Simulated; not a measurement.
**TiO2 (Pbcn):V_Ti, thermodynamic levels from a 96-atom cell**

Charge states of V_Ti in TiO2 (Pbcn), set against the band edges. Model: a cell of 96 host atoms with 1 Ti taken out.

Main program and level: unnamed code; place-levels on r2SCAN runs: charge-transition levels and formation energies with image-charge correction and potential alignment at the atomic sites; PAW set soft_1.

## Step 1: Starting point

The cell holds 95 atoms: 31 Ti and 64 O. Cell: a = 9.092 Å, b = 11.028 Å, c = 9.789 Å, α = 90.0°, β = 90.0°, γ = 90.0°. It derives from TiO2 (space group Pbcn). Nearest the centre at fractional (0.500, 0.412, 0.625): O67 at 1.87 Å, O17 at 1.87 Å, O19 at 1.95 Å, O54 at 1.95 Å, O47 at 2.10 Å, O93 at 2.10 Å, Ti87 at 3.12 Å, Ti75 at 3.12 Å.

Known beforehand: the electronic dielectric constant, (8.12, 6.56, 7.66), and the static one, (96.87, 32.60, 88.34), computed on the host (DFPT, PBEsol, on the r2SCAN cell), and a cell off the functional's own equilibrium shifts the ionic part.

The cell's shortest repeat is 9.1 Å.

## Step 2: What was run first

Levels follow from differences of total energies between charge states, each relaxed by itself.

Random displacements of about 0.05 Å break the site symmetry at the start, so that the relaxation can reach a distorted minimum if there is one. Forces are taken at one point at (¼, ¼, ¼). The cell holds 4 electrons more than the neutral one, with a uniform background that keeps it neutral on the whole.

The sampling was tested on the host first: at the k-points planned (1x1x1 shifted 0.25 0.25 0.25) its energy lies 0.000 eV an atom from the dense-mesh value, under the bound of 0.02 eV set for this test; that bounds the host's error, not the defect's.

One state's input; the others differ in charge, spin, start and seed, and in occupations where the table says so.

Contents of qm4.relax/input.yaml:

```yaml
crystal:
  lattice:
    - [9.09218302, 0.0, 0.0]
    - [0.0, 11.02768453, 0.0]
    - [0.0, 0.0, 9.78927108]
  atoms:
    - { symbol: Ti, position: [0.25, 0.33790859, 0.375] }
    - { symbol: Ti, position: [0.0, 0.41209141, 0.125] }
[... 4 atom lines left out ...]
    - { symbol: O, position: [0.38556441, 0.44091888, 0.29041709] }
[... 5 atom lines left out ...]
    - { symbol: Ti, position: [0.25, 0.33790859, 0.875] }
[... 1 atom line left out ...]
    - { symbol: Ti, position: [0.25, 0.16209141, 0.625] }
[... 1 atom line left out ...]
    - { symbol: O, position: [0.36443559, 0.30908112, 0.54041709] }
[... 1 atom line left out ...]
    - { symbol: O, position: [0.38556441, 0.44091888, 0.79041709] }
[... 1 atom line left out ...]
    - { symbol: O, position: [0.36443559, 0.19091888, 0.79041709] }
[... 17 atom lines left out ...]
    - { symbol: Ti, position: [0.25, 0.66209141, 0.625] }
[... 7 atom lines left out ...]
    - { symbol: O, position: [0.38556441, 0.55908112, 0.54041709] }
[... 1 atom line left out ...]
    - { symbol: Ti, position: [0.75, 0.33790859, 0.375] }
[... 4 atom lines left out ...]
    - { symbol: O, position: [0.61443559, 0.44091888, 0.45958291] }
[... 5 atom lines left out ...]
    - { symbol: O, position: [0.63556441, 0.19091888, 0.45958291] }
    - { symbol: Ti, position: [0.75, 0.33790859, 0.875] }
    - { symbol: Ti, position: [0.75, 0.16209141, 0.625] }
[... 2 atom lines left out ...]
    - { symbol: O, position: [0.61443559, 0.44091888, 0.95958291] }
[... 1 atom line left out ...]
    - { symbol: O, position: [0.63556441, 0.30908112, 0.70958291] }
[... 7 atom lines left out ...]
    - { symbol: Ti, position: [0.5, 0.58790859, 0.375] }
[... 10 atom lines left out ...]
    - { symbol: Ti, position: [0.75, 0.66209141, 0.625] }
    - { symbol: Ti, position: [0.5, 0.58790859, 0.875] }
[... 5 atom lines left out ...]
    - { symbol: O, position: [0.61443559, 0.55908112, 0.70958291] }
[... 1 atom line left out ...]
    - { symbol: O, position: [0.63556441, 0.69091888, 0.95958291] }
  host:
    repeats: [2, 2, 2]
    atoms:
      - { symbol: Ti, position: [0.5, 0.67581718, 0.75] }
      - { symbol: Ti, position: [0.0, 0.82418282, 0.25] }
      # ... 10 more atoms of the perfect host
total_charge: -4
basis:
  ecutwfc: 500
  xc_grid: 2
hamiltonian:
  xc: r2scan
  pseudopotentials: { kind: paw, paw: { folder: soft_1 } }
kpoints:
  mp_grid: { grid: [1, 1, 1], shift: [0.25, 0.25, 0.25] }
scf:
  occupations: { method: fixed }
  max_iter: 80
output:
  forces: true
  charged_corrections:
    epsilon: [8.12, 6.56, 7.66]
    static_epsilon: [96.87, 32.6, 88.34]
    defect_position: [0.5, 0.412091, 0.625]
relax:
  f_tol: 0.02
  max_steps: 80
  random_displacement: { amplitude: 0.05, seed: 2902 }
checkpoint:
  write: "../qm4.relax.run"
  compress: false
  write_wavefunctions: true
  write_every: 100000
```

On the command line:

```sh
$ dft run input.yaml --threads 32 --pin off --max-ram 56524MiB --backend cuda --events-out ev --progress --plain --runs-dir out --max-vram 78GiB
```

The relaxed structure is kept and the sampling changed to a 2×2×2 shifted mesh.

The run of this state that the levels use, under r2SCAN:

Contents of qm4.point/input.yaml:

```yaml
crystal:
  checkpoint: "../qm4.relax.run"
  host: checkpoint
total_charge: -4
basis:
  ecutwfc: 500
  xc_grid: 2
hamiltonian:
  xc: r2scan
  pseudopotentials: { kind: paw, paw: { folder: soft_1 } }
kpoints:
  mp_grid: { grid: [2, 2, 2], shift: [0.5, 0.5, 0.5] }
scf:
  occupations: { method: fermi_dirac, width: 0.01 }
  max_iter: 80
output:
  forces: true
  eigenvalues: true
  charged_corrections:
    epsilon: [8.12, 6.56, 7.66]
    static_epsilon: [96.87, 32.6, 88.34]
    defect_position: [0.5, 0.412091, 0.625]
  eigenstates: { localisation: true }
  populations: true
checkpoint:
  read: "../qm4.relax.run"
  write: "../qm4.point.run"
  compress: false
  write_wavefunctions: false
  write_every: 100000
```

Relaxations under r2SCAN at one point at (¼, ¼, ¼); times on 1 × NVIDIA GB200 with 32 threads of Arm Neoverse V2, shared host:

| charge | moment (μB) | occupations | outcome | steps | largest displacement against the far atoms (Å) | time |
| --- | --- | --- | --- | --- | --- | --- |
| −4 | 0 | fixed | converged | 7 | 0.20 | 8.1 s |
| −3 | 1 | fixed | converged | 12 | 0.20 | 18 s |
| −2 | 0 | fixed | converged | 11 | 0.23 | 12 s |
| −2 | 2 | fixed | converged | 11 | 0.20 | 16 s |
| −1 | 1 | fixed | not converged | - | - | 7.3 s |
| −1 | 1 | fermi-dirac | converged | 13 | 0.18 | 22 s |
| −1 | 3 | fixed | converged | 13 | 0.20 | 23 s |
| 0 | 0 | fixed | converged | 25 | 0.64 | 28 s |
| 0 | 2 | fixed | converged | 12 | 0.17 | 20 s |

Single points under r2SCAN at a 2×2×2 shifted mesh; times on 1 × NVIDIA GB200 with 32 threads of Arm Neoverse V2, shared host:

| charge | moment (μB) | occupations | outcome | time |
| --- | --- | --- | --- | --- |
| −4 | 0 | fermi-dirac | converged | 3.7 s |
| −3 | 1 | fermi-dirac | converged | 11 s |
| −2 | 0 | fermi-dirac | converged | 4.9 s |
| −2 | 2 | fermi-dirac | converged | 11 s |
| −1 | 1 | fermi-dirac | converged | 12 s |
| −1 | 3 | fermi-dirac | converged | 11 s |
| 0 | 0 | fermi-dirac | converged | 5.5 s |
| 0 | 2 | fermi-dirac | converged | 13 s |

Distances (Å) from the ideal centre to the nearest atoms after relaxation with r2SCAN:

| charge | moment (μB) | 1. | 2. | 3. | 4. | 5. | 6. |
| --- | --- | --- | --- | --- | --- | --- | --- |
| −4 | 0 | O 2.02 | O 2.02 | O 2.14 | O 2.14 | O 2.24 | O 2.24 |
| −3 | 1 | O 1.95 | O 2.02 | O 2.13 | O 2.15 | O 2.23 | O 2.24 |
| −2 | 0 | O 2.00 | O 2.01 | O 2.16 | O 2.17 | O 2.22 | O 2.23 |
| −2 | 2 | O 1.97 | O 1.97 | O 2.13 | O 2.14 | O 2.22 | O 2.22 |
| −1 | 1 | O 1.95 | O 2.01 | O 2.10 | O 2.12 | O 2.23 | O 2.25 |
| −1 | 3 | O 1.95 | O 1.96 | O 2.10 | O 2.14 | O 2.22 | O 2.25 |
| 0 | 0 | O 2.02 | O 2.02 | O 2.18 | O 2.19 | O 2.35 | O 2.36 |
| 0 | 2 | O 1.95 | O 1.95 | O 2.10 | O 2.11 | O 2.23 | O 2.24 |

## Step 3: Levels against the band edges, r2SCAN

A charged cell interacts with its images and the background, and its potential has another zero than the host's. place-levels removes the first by a point-charge model, screened by the static dielectric constant since the ions have relaxed around the charge, and the second by comparing potentials at atoms far from the defect.

The host is a run of the defect-free crystal in the same cutoffs, grids and k-points, so that basis and sampling errors cancel in part in the differences. Its band edges come from a run of the primitive cell that searches the zone for them. The host is run in a cell of 24 atoms on a matching mesh. Chemical potentials are energies per atom of Ti (hcp), run with the same functional and cutoff.

Contents of levels.point.yaml:

```yaml
host:
  run: host.point.run
  levels_from: { run: edges.point.run }
states: [qm4.point.run, qm3_M1.point.run, qm2.point.run, qm2_M2.point.run, qm1_M1.point.run, qm1_M3.point.run, q0.point.run, q0_M2.point.run]
geometry_from:
  qm4.point.run: qm4.relax.run
  qm3_M1.point.run: qm3_M1.relax.run
  qm2.point.run: qm2.relax.run
  qm2_M2.point.run: qm2_M2.relax.run
  qm1_M1.point.run: qm1_M1.relax_smeared.run
  qm1_M3.point.run: qm1_M3.relax.run
  q0.point.run: q0.relax.run
  q0_M2.point.run: q0_M2.relax.run
  host.point.run: host.relax.run
chemical_potentials:
  Ti:
    energy: -2504.373567
    dataset: <sha256 of the dataset>
epsilon: [8.12, 6.56, 7.66]
static_epsilon: [96.87, 32.6, 88.34]
vertical:
  - { from: qm4.point.run, to: qm4.point_neutral.run }
  - { from: qm3_M1.point.run, to: qm3_M1.point_neutral.run }
  - { from: qm2.point.run, to: qm2.point_neutral.run }
  - { from: qm2_M2.point.run, to: qm2_M2.point_neutral.run }
  - { from: qm1_M1.point.run, to: qm1_M1.point_neutral.run }
  - { from: qm1_M3.point.run, to: qm1_M3.point_neutral.run }
```

On the command line:

```sh
$ dft place-levels levels.point.yaml -- --threads 32 --pin off --max-ram 56524MiB
```

Numbers of over 12 decimals in the logs are rounded to 6 here.

Log:

```text
[... repeated set-up lines and file paths are left out, and long positions are rounded to six places ...]
(0/-1) 0.272 eV above the valence edge, 2.774 eV under the conduction edge; not on the lower envelope
(-1/-2) 0.243 eV above the valence edge, 2.803 eV under the conduction edge; not on the lower envelope
(-2/-3) 0.265 eV above the valence edge, 2.781 eV under the conduction edge; not on the lower envelope
(-3/-4) 0.121 eV beneath the valence edge, in the valence band; not on the lower envelope
(0/-4) 0.165 eV above the valence edge, 2.881 eV under the conduction edge: charges between them are lowest nowhere
formation energy of charge 0: +16.150 eV with the Fermi level at the valence edge
formation energy of charge -1: +16.422 eV with the Fermi level at the valence edge
formation energy of charge -2: +16.665 eV with the Fermi level at the valence edge
formation energy of charge -3: +16.930 eV with the Fermi level at the valence edge
formation energy of charge -4: +16.809 eV with the Fermi level at the valence edge
vertical -4 to 0: no energy, since no alignment is typed
  the change from vertical[0].from (qm4.point.run) to vertical[0].to (qm4.point_neutral.run): by its potential at epsilon [8.12, 6.56, 7.66] it is spread over the cell along a vector, with an rms radius of about 7.4 Å (4.3 3.8 4.7 Å across the planes of the [...]
vertical -3 to 0: no energy, since no alignment is typed
  the change from vertical[1].from (qm3_M1.point.run) to vertical[1].to (qm3_M1.point_neutral.run): by its potential at epsilon [8.12, 6.56, 7.66] it stands at 0.102 0.506 0.194, with an rms radius of about 6.3 Å (3.4 3.7 3.8 Å across the planes of the cell's [...]
vertical -2 to 0: no energy, since no alignment is typed
[...]
edges by r2scan of host.levels_from (edges.point.run), its mesh sampled to repeats of 27.28 Å (the valence edge +0.137 eV and the conduction edge -0.074 eV from those of the host's own run), gap 3.046 eV; the host is sampled to repeats of 26.72 Å
  the defect's cells are sampled to repeats of 26.72 Å, like sampling
  charge 0: +0.000 eV for its dipole among its images, +0.000 omitted
  states[6] (q0.point.run): levels filled in part (TS 0.006 eV): its energy is of no whole electron's
[...]
vertical[2].to (qm2.point_neutral.run): levels filled in part (TS 0.027 eV): its energy is of no whole electron's
  of vertical[2].to (qm2.point_neutral.run): its displacements don't fall off away from the defect: farther atoms stand 0.048 Å off the host's places. [...]
  of vertical[3].from (qm2_M2.point.run): its displacements don't fall off away from the defect: farther atoms stand 0.041 Å off the host's places. [...]
  vertical[3].to (qm2_M2.point_neutral.run): levels filled in part (TS 0.025 eV): its energy is of no whole electron's
  of vertical[3].to (qm2_M2.point_neutral.run): its displacements don't fall off away from the defect: farther atoms stand 0.041 Å off the host's places. [...]
  of vertical[4].from (qm1_M1.point.run): its displacements don't fall off away from the defect: farther atoms stand 0.042 Å off the host's places. [...]
  vertical[4].to (qm1_M1.point_neutral.run): levels filled in part (TS 0.021 eV): its energy is of no whole electron's
  of vertical[4].to (qm1_M1.point_neutral.run): its displacements don't fall off away from the defect: farther atoms stand 0.042 Å off the host's places. [...]
  of vertical[5].from (qm1_M3.point.run): its displacements don't fall off away from the defect: farther atoms stand 0.041 Å off the host's places. [...]
  vertical[5].to (qm1_M3.point_neutral.run): levels filled in part (TS 0.026 eV): its energy is of no whole electron's
  of vertical[5].to (qm1_M3.point_neutral.run): its displacements don't fall off away from the defect: farther atoms stand 0.041 Å off the host's places. [...]
```

Run time: 1 s. Hardware: 32 threads of Arm Neoverse V2, shared host.

Levels between the charges placed, in eV above the valence top:

|  | gap (eV) | (0/−1) | (−1/−2) | (−2/−3) | (−3/−4) |
| --- | --- | --- | --- | --- | --- |
| r2SCAN | 3.05 | 0.27 | 0.24 | 0.26 | -0.12 |

Corrections by state:

| charge | moment (μB) | image terms and alignment (eV) | band filling (eV) | ε used | over the lowest of its charge, as the program ranks them, band filling apart (eV) |
| --- | --- | --- | --- | --- | --- |
| 0 | 0.0 | 0.000 | - | - | 0.000 |
| −1 | 3.0 | 0.442 | - | principal values (32.60, 88.34, 96.87) | 0.000 |
| −2 | 2.0 | 0.931 | - | principal values (32.60, 88.34, 96.87) | 0.000 |
| −3 | 1.0 | 1.315 | - | principal values (32.60, 88.34, 96.87) | 0.000 |
| −4 | 0.0 | 1.294 | - | principal values (32.60, 88.34, 96.87) | 0.000 |
| 0 | 2.0 | 0.000 | - | - | 0.103 |
| −1 | 1.0 | 0.399 | - | principal values (32.60, 88.34, 96.87) | 0.102 |
| −2 | 0.0 | 0.918 | - | principal values (32.60, 88.34, 96.87) | 0.582 |

The charged structures listed were also run neutral, and place-levels reads from each pair, by the potential or the spins, how wide the charge is by which they differ; that can be the carrier of either run.

| charge | rms radius (Å) | spread where it is widest against the cell (Å) | wide from (Å) | reading |
| --- | --- | --- | --- | --- |
| −1 | 4.0 | 2.79 | 1.91 | wide |
| −2 | 5.6 | 2.94 | 1.57 | wide |
| −3 | 6.3 | 3.78 | 1.70 | wide |
| −4 | 7.4 | 4.73 | 1.70 | wide |

The neutral runs of these pairs need not share the spin of the lowest neutral state, and very wide values only mean spread over the cell.

From the program's caveats on the states, each cut to its opening words:

- charge 0: its alignment with the host at atomic sites is doubtful: the mean over the far sites moves by +0.0542 eV from their farther parts to their nearer, more than [...]
- charge 0: its displacements don't fall off away from the defect: farther atoms stand 0.098 Å off the host's places
- charge −1 (3 μB): it parts from the run at its places by a charge that spreads by about 2.8 Å along one vector (1.9 Å or more is wide), by its potential at epsilon [8.12, 6.56, [...]
- charge −1 (3 μB): the far atoms show a dipole or second moment of the defect's charge, for which the correction takes or leaves out 0.106 eV: further moments aren't read, and [...]
- charge −1 (3 μB), −2 (2 μB): its displacements don't fall off away from the defect: farther atoms stand 0.041 Å off the host's places
- charge −1 (3 μB), −2 (2 μB), −3 (1 μB), 0 (2 μB), −1 (1 μB): flagged: stability check not made
- charge −2 (2 μB): it parts from the run at its places by a charge that spreads by about 2.9 Å along one vector (1.6 Å or more is wide), by its potential at epsilon [8.12, 6.56, [...]
- charge −2 (2 μB): the far atoms show a dipole or second moment of the defect's charge, for which the correction takes or leaves out 0.267 eV: further moments aren't read, and [...]
- charge −3 (1 μB): it parts from the run at its places by a charge that spreads by about 3.8 Å along one vector (1.7 Å or more is wide), by its potential at epsilon [8.12, 6.56, [...]
- charge −3 (1 μB): the far atoms show a dipole or second moment of the defect's charge, for which the correction takes or leaves out 0.334 eV: further moments aren't read, and [...]
- charge −3 (1 μB): its displacements don't fall off away from the defect: farther atoms stand 0.049 Å off the host's places
- charge −4: it parts from the run at its places by a charge that spreads by about 4.7 Å along one vector (1.7 Å or more is wide), by its potential at epsilon [8.12, 6.56, [...]
- charge −4: its displacements don't fall off away from the defect: farther atoms stand 0.053 Å off the host's places
- charge 0 (2 μB): its displacements don't fall off away from the defect: farther atoms stand 0.033 Å off the host's places

The host's formation energy from the elements is -3.318 eV per atom; it sets how far the chemical potentials can move.

Limit set by the element alone; other compounds of these elements are not counted. Chemical potentials from the elements' reference states: O 0.00 eV, Ti -9.95 eV. Formation energies (O-rich), with the Fermi level at the valence top and at the conduction bottom (gap 3.05 eV):

| charge | at valence top (eV) | at conduction bottom (eV) | correction included (eV) |
| --- | --- | --- | --- |
| 0 | 6.20 | 6.20 | 0.00 |
| −1 | 6.47 | 3.42 | 0.44 |
| −2 | 6.71 | 0.62 | 0.93 |
| −3 | 6.98 | -2.16 | 1.31 |
| −4 | 6.85 | -5.33 | 1.29 |

(Fermi level (eV), lowest formation energy (eV)): (0.00, 6.20), (0.28, 5.75), (0.55, 4.64), (0.83, 3.53), (1.11, 2.43), (1.38, 1.32), (1.66, 0.20), (1.94, -0.90), (2.22, -2.01), (2.49, -3.12), (2.77, -4.22), (3.05, -5.33)

Limit set by the element alone; other compounds of these elements are not counted. Chemical potentials from the elements' reference states: Ti 0.00 eV, O -4.98 eV. Formation energy by charge state (Ti-rich; gap 3.05 eV):

| charge | at valence top (eV) | at conduction bottom (eV) | correction included (eV) |
| --- | --- | --- | --- |
| 0 | 16.15 | 16.15 | 0.00 |
| −1 | 16.42 | 13.38 | 0.44 |
| −2 | 16.67 | 10.57 | 0.93 |
| −3 | 16.93 | 7.79 | 1.31 |
| −4 | 16.81 | 4.62 | 1.29 |

```tsv
Fermi level (eV)	lowest formation energy (eV)
0.00	16.15
0.28	15.70
0.55	14.60
0.83	13.49
1.11	12.38
1.38	11.28
1.66	10.16
1.94	9.05
2.22	7.94
2.49	6.84
2.77	5.73
3.05	4.62
```

## Step 4: Summary of results

| Quantity | Value |
| --- | --- |
| gap of the host | 3.05 eV (r2SCAN) |
| level (0/minus 1) | 0.27 eV above the valence top, not a change between lowest states |
| level (minus 1/minus 2) | 0.24 eV above the valence top, not a change between lowest states |
| level (minus 2/minus 3) | 0.26 eV above the valence top, not a change between lowest states |
| level (minus 3/minus 4) | 0.12 eV below the valence top, not a change between lowest states |
| level (0/minus 4) | 0.16 eV above the valence top |
| lowest of the charges placed, just above the valence top (0.02 eV) | 0 |
| lowest of the charges placed, just below the conduction bottom (0.02 eV) | −4 |
| lowest formation energy at mid-gap of the charges run, O-rich | 0.76 eV |
| lowest formation energy at mid-gap of the charges run, Ti-rich | 10.72 eV |

In words: Of the charges placed (−4, −3, −2, −1 and 0), the lowest changes at 0.16 eV (0/−4) above the valence top, in a gap of 3.05 eV. (0/−4) lies nearer to a band edge than the share of the finite-size correction in it (0.32 eV), and that correction holds for a localised charge alone. (0/−4) passes over charge −3, −2 and −1, which lies 0.29, 0.19 and 0.11 eV above the two there; a lower structure or spin state of it, if missed, would change that. Charges above 0 and below −4 were not placed, so these runs say nothing of levels that involve them. States placed: 0 at 0 μB and 2 μB; −1 at 3 μB and 1 μB; −2 at 2 μB and 0 μB; −3 at 1 μB; −4 at 0 μB. Other spin states or structures, where not listed, weren't placed. The program doubts the alignment of potentials for at least one state, a sign that the cell is small. Keep in mind: r2SCAN makes the gap too small and tends to spread out bound carriers; where a gas molecule sets a chemical potential or the host's formation energy, its binding is uncorrected; force components of up to 0.14 eV/Å remain in a run at the final settings.

[Logs are printed without paths, hosts, clocks, repeated set-up lines and the standing remarks that a program may print on its own settings, such as how far it seeks lower states.]

[Hosts, paths, dates, database ids (printed as entryN), source tags and the programs' standing remarks are cut or masked in the printed files.]

[Where a table of states has a column of steps, it counts the stored structures, which are thinned; the runs took as many ionic steps or more.]

[A defect's name tells the site on which it was built; relaxed atoms can leave that site.]

[For some hosts the program warned that the k-mesh of the response run may be too coarse for force constants and the static dielectric constant; such warnings are not shown here.]
